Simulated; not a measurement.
# SrO (Fm-3m): F_O, q = −1, part 2 of 2

Aim: the structure, spin and electronic states of F_O in SrO (Fm-3m) with charge −1. The model is a cell of 54 host atoms with 1 O taken out and 1 F put in.

Plane-wave PAW DFT, r2SCAN; relaxation and single points of a defect supercell at fixed charge in a uniform background.

So far: The structure; Geometry, r2SCAN.

### 3. Single point

Level of this step: plane-wave PAW DFT, r2SCAN; single point of a charged defect supercell on the structure relaxed with r2SCAN; PAW set soft_1.

The relaxed structure is kept and the sampling changed to a 2×2×2 shifted mesh. This run also reports how far each state near the gap is spread, and the spin density at the nuclei.

The sampling is now a 2×2×2 shifted mesh.

qm1_M2.point/input.yaml reads:

```yaml
crystal:
  checkpoint: "../qm1_M2.relax.run"
  host: checkpoint
total_charge: -1
basis:
  ecutwfc: 500
  xc_grid: 2
hamiltonian:
  xc: r2scan
  pseudopotentials: { kind: paw, paw: { folder: soft_1 } }
kpoints:
  mp_grid: { grid: [2, 2, 2], shift: [0.5, 0.5, 0.5] }
magnetization:
  spin_polarized: true
  initial_magnetization: 2
  spin_locking: { lock_magnetization: hard }
scf:
  occupations: { method: fermi_dirac, width: 0.01 }
  max_iter: 60
output:
  forces: true
  eigenvalues: true
  charged_corrections:
    epsilon: 3.86
    static_epsilon: 21.43
    defect_position: [0.666667, 0.666667, 0.333333]
  eigenstates: { localisation: true }
  populations: true
  efg: {}
checkpoint:
  read: "../qm1_M2.relax.run"
  write: "../qm1_M2.point.run"
  compress: false
  write_wavefunctions: false
  write_every: 100000
```

Command:

```console
$ dft run input.yaml --threads 4 --pin off --max-ram 15073MiB --backend cpu --events-out ev --progress --plain --runs-dir out
```

Numbers of over 12 decimals in the logs are rounded to 6 here.

Output:

```text
[...]
crystal.checkpoint: the structure is that of <dir>, a `relax` run, at its step 5: its result, under r2scan at a charge of -1 e; 54 atoms read, 0 with a starting moment; crystal.structure_sha256 for this input is
Sr: output.efg is read without spin–orbit coupling, which moves field gradients at and beside such atoms by some per cent and up to a factor of two; PAW files take it under magnetization.noncollinear and magnetization.spin_orbit
[...]
Crystal: 54 atoms, lattice volume = 927.516 Å³
Basis set: ecut = 500 eV, 23505 PW (Γ), exchange–correlation on 160×160×160 points (8 copies of the dense FFT grid, shifted against one another)
Bands: 272, of which v1, the nominal top of the filled ones, is band 217 counted from 1 (216 counted from 0)
Symmetry: 1 space group operations
[...]
k-points: 4 of 8 (time reversal used)
[...]
Stability of the state it starts from, as read at its close in the collinear treatment: not read, because the mixer in use, unlike msr1, does not test its closes by its own steps (another_mixer); its run was given moments
Starting moments: Σ|m| = 2 μB on 54 of 54 sites; this step starts from the density that it was given
[...]
SCF iter  10: F=-111659.133570 eV  HF=-111659.133570 eV  |F-HF|=5.88e-9  |Δ(HF+E_count)|=   9.42e-9  Δρ=8.77e-7 (↑8.63e-7 ↓8.77e-7)  dr2=1.29e-8  dr2_τ=3.62e-10  dr2_m=7.15e-11  M=2.000 μB ∫|m|=2.238 μB  ethr=1.12e-11  ⟨swp⟩=3.9  Hψ=6163  notcnv=0
SCF 1 converged in 10 iterations: F = -111659.133570 eV  dr2 = 1.29e-8
[...]
this state was not tested for a lower state beside it, because the mixer in use, unlike msr1, does not test its closes by its own steps (another_mixer; see scf.mixing.algorithm and scf.lower_state_search)
SCF converged after 10 iterations
Magnetization: 2.0000 μB (218.0000 up, 216.0000 down)
Absolute magnetization: 2.2265 μB (∫|ρ↑−ρ↓|, with the PAW one-centre terms)
[...]
Per-site moments (μB) at R_I (Å): [(0.020343, 1.062721), (-0.0019621, 1.024183), (0.020325, 1.062520), [... 51 left out ...]
Free energy (F): -111659.133570 eV
[...]
Internal energy: -111659.124450 eV  (E = F + TS)
E sigma→0 (E₀):  -111659.129010 eV
Entropy (-TS):   -0.009121 eV (-0.169 meV/atom)
Fermi energy:    11.849065 (↑ 12.141449, ↓ 9.493079) eV
[...]
--- Forces (eV/Å), atoms counted from 1 ---
  atom   1  Sr    -0.04157049    -0.03447745     0.07457684
  atom   2  O      0.02049542     0.02395984    -0.05758564
  [... 24 atoms left out ...]
  atom  27  Sr    -0.03134092    -0.03121864     0.05248870
  [... 3 atoms left out ...]
  atom  31  Sr    -0.03180756     0.04857228    -0.03103582
  [... 1 atom left out ...]
  atom  33  Sr    -0.04773977     0.03102479     0.02656691
  atom  34  O      0.05050802    -0.01908488    -0.01781756
  [... 5 atoms left out ...]
  atom  40  O      0.01685660    -0.05265206     0.02018423
  [... 2 atoms left out ...]
  atom  43  Sr     0.05801639    -0.03178404    -0.03759604
  [... 1 atom left out ...]
  atom  45  Sr     0.03491626    -0.05590424     0.03642225
  [... 3 atoms left out ...]
  atom  49  Sr     0.03249331     0.03753960    -0.05131749
  [... 2 atoms left out ...]
  atom  52  F      0.00253601    -0.00409638     0.00030160
  [... 1 atom left out ...]
  atom  54  O      0.02030220     0.02100460    -0.05132850
  max |Σ_I F_I| component: 4.67e-3 eV/Å
--- PAW observables at the nuclei: V_zz in 10²¹ V/m², potentials from the cell's mean, atoms counted from 1 ---
  [... 52 lines on atoms farther from the defect left out ...]
  atom  27  Sr V_zz =    +5.926752   η = 0.0352   by run symmetry: allowed
            electrostatic potential = -5511.077375 V   contact ρ = 414135.547411 e/Å³   contact ρ_s (e/Å³): all electrons -0.149700, valence -0.165715
  [... 6 lines on atoms farther from the defect left out ...]
  atom  31  Sr V_zz =    +5.965270   η = 0.0349   by run symmetry: allowed
[...]
atom  33  Sr V_zz =    +5.945251   η = 0.0348   by run symmetry: allowed
[...]
atom  34  O  V_zz =    +0.431161   η = 0.4900   by run symmetry: allowed
[...]
atom  40  O  V_zz =    +0.431935   η = 0.4929   by run symmetry: allowed
[...]
atom  43  Sr V_zz =    +5.912381   η = 0.0356   by run symmetry: allowed
[...]
atom  45  Sr V_zz =    +5.921367   η = 0.0361   by run symmetry: allowed
[...]
atom  49  Sr V_zz =    +5.966172   η = 0.0351   by run symmetry: allowed
[...]
atom  52  F  V_zz =    -0.031597   η = 0.0965   by run symmetry: allowed
[...]
atom  54  O  V_zz =    +0.424530   η = 0.4506   by run symmetry: allowed
[...]
--- Charged-cell corrections in eV (Makov–Payne, q = -1.000 e, ε = 3.860 of the electrons, 21.430 with the ions) ---
[...]
E_corr1          = +0.552417  (monopole, q²α_M/2εL)
  F Makov-Payne    = n/a  (the rows are of the electrons' constant alone; dft place-levels tells what screens the charge)
[...]
--- Band table (eV; the first three rows and the last of 8) ---
[...]
[... further k-points left out ...]
--- Löwdin populations: 54 sites ---
  site symbol       q [e]    m [muB]
     0     Sr      8.3311     0.0021
     1      O      7.3738    -0.0043
  [... 24 atoms left out ...]
    26     Sr      8.3167     0.0020
  [... 3 atoms left out ...]
    30     Sr      8.3168     0.0020
  [... 1 atom left out ...]
    32     Sr      8.3168     0.0020
    33      O      7.3744    -0.0035
  [... 5 atoms left out ...]
    39      O      7.3744    -0.0035
  [... 2 atoms left out ...]
    42     Sr      8.3167     0.0020
  [... 1 atom left out ...]
    44     Sr      8.3167     0.0020
  [... 3 atoms left out ...]
    48     Sr      8.3168     0.0020
  [... 2 atoms left out ...]
    51      F      7.7803    -0.0001
  [... 1 atom left out ...]
    53      O      7.3743    -0.0035
  spilling = 0.022179 (of n_electrons = 434.000000)
```

Wall time 4.9 min (4 threads of Arm Neoverse V2, shared host); peak memory 6.5 GiB.

Under r2SCAN at a 2×2×2 shifted mesh the largest force component on this structure is 0.08 eV/Å.

States next to the filling edge at the first k-point, on the run's own zero (eigenstates.tsv). The participation number counts the atoms that a state is spread over, of 54; bands count from 0.

```csv
spin,band,energy (eV),occupation,participation,largest share on,share
down,210,7.338,1.00,19.9,O6,0.09
down,211,7.345,1.00,18.7,O18,0.08
down,212,7.359,1.00,16.9,O26,0.11
down,213,7.359,1.00,16.9,O6,0.11
down,214,7.433,1.00,21.0,O6,0.08
down,215,7.433,1.00,21.0,O6,0.08
down,216,11.793,0.00,49.2,Sr47,0.03
down,217,11.793,0.00,49.2,Sr37,0.03
down,218,11.839,0.00,49.2,Sr5,0.03
down,219,12.278,0.00,49.0,Sr35,0.03
down,220,12.279,0.00,49.0,Sr21,0.03
up,213,7.358,1.00,17.0,O6,0.11
up,214,7.434,1.00,21.1,O6,0.08
up,215,7.434,1.00,21.1,O6,0.08
up,216,11.704,1.00,49.2,Sr47,0.03
up,217,11.704,1.00,49.2,Sr37,0.03
up,218,11.747,1.00,49.1,Sr5,0.03
up,219,12.191,0.01,49.0,Sr35,0.03
up,220,12.192,0.01,49.0,Sr21,0.03
up,221,12.220,0.00,47.4,F52,0.06
up,222,12.261,0.00,48.5,Sr35,0.03
up,223,12.746,0.00,49.7,Sr33,0.03
```

Valence electrons by atom (Löwdin), nearest atoms first, with the excess over far atoms of the same element, which can also hold differences between inequivalent host sites (the log counts sites from 0):

```csv
atom,distance from the centre (Å),electrons,excess
F52,0.01,7.780,-
Sr33,2.67,8.317,-0.014
Sr31,2.67,8.317,-0.014
Sr49,2.67,8.317,-0.014
Sr27,2.68,8.317,-0.014
Sr45,2.68,8.317,-0.014
Sr43,2.68,8.317,-0.014
O40,3.61,7.374,0.000
```

The atoms' spheres hold 0.49 of the 2 μB, none over 0.03 μB.

Isotropic hyperfine couplings from the contact spin densities (Fermi contact term with core polarisation, no dipolar part), the largest:

```csv
atom,isotope,distance from the centre (Å),contact spin density (e/Å³),A (MHz)
Sr5,87Sr,7.74,-0.165,2.4
F52,19F,0.01,0.00747,2.3
Sr41,87Sr,5.77,-0.153,2.2
Sr11,87Sr,5.77,-0.153,2.2
Sr1,87Sr,5.76,-0.152,2.2
Sr3,87Sr,5.76,-0.152,2.2
Sr23,87Sr,5.77,-0.152,2.2
Sr17,87Sr,5.76,-0.152,2.2
Sr33,87Sr,2.67,-0.150,2.2
Sr31,87Sr,2.67,-0.150,2.2
```

From the caveats of place-levels on the r2SCAN run of this state at a 2×2×2 shifted mesh, each cut to its opening words:

- charge −1 (2 μB): how wide its charge is, is not read beside other atoms or cores, and a band state would take no correction
- charge −1 (2 μB): its alignment with the host at atomic sites is doubtful: the cell is too small to show whether the defect's potential has decayed: take a larger one
- charge −1 (2 μB): its moments are held at its close (magnetization.spin_locking), by a field of 0.292 eV a Bohr magneton, and its energy and levels are of the state that this [...]
- charge −1 (2 μB): flagged: stability check not made

### 4. What came out

* charge: −1
* total moment: 2.00 μB, locked in the input
* energy over the lowest state of this charge, uncorrected: 0.34 eV
* energy gained in the first finished relaxation of this state as set up: 0.64 eV, from the randomly displaced start
* largest displacement from the ideal sites: 0.09 Å
* neighbours of F52: Sr 2.67, Sr 2.67, Sr 2.67, Sr 2.68, Sr 2.68, Sr 2.68 Å
* move of F52 off its site: 0.00 Å
* states at the filling edge: filled in part

What this shows: At charge −1 the cell relaxes by 0.64 eV from its start (a figure that depends in part on that start) in its first finished relaxation; after the last one (r2SCAN) atoms stand up to 0.09 Å from the ideal sites. place-levels (r2SCAN) holds charge −1 at 0 μB (lowest) and 2 μB (0.34 eV over the lowest), and puts (0/−1) at 3.85 eV (with band filling) above the valence top, with a gap of 3.80 eV. Another run of this charge, with another spin or start, lies 0.34 eV lower under r2SCAN at a 2×2×2 shifted mesh, so this is not the ground state. The energy fell by 0.638 eV from the randomly displaced start; against the sites as typed, Sr49 ends farthest off, by 0.09 Å, once the mean shift is taken out. Under r2SCAN at a 2×2×2 shifted mesh, some levels at the filling edge are filled in part, under a smearing of 0.01 eV. Under r2SCAN the spin or a carrier reads as spread out; as far as it is, those hyperfine couplings shrink as the cell grows and aren't those of a centre alone. What this leaves open: r2SCAN makes the gap too small and tends to spread out bound carriers.

[Logs are printed without paths, hosts, clocks, repeated set-up lines and the standing remarks that a program may print on its own settings, such as how far it seeks lower states.]

[Hosts, paths, dates, database ids (printed as entryN), source tags and the programs' standing remarks are cut or masked in the printed files.]

[A defect's name tells the site on which it was built; relaxed atoms can leave that site.]

[For some hosts the program warned that the k-mesh of the response run may be too coarse for force constants and the static dielectric constant; such warnings are not shown here.]
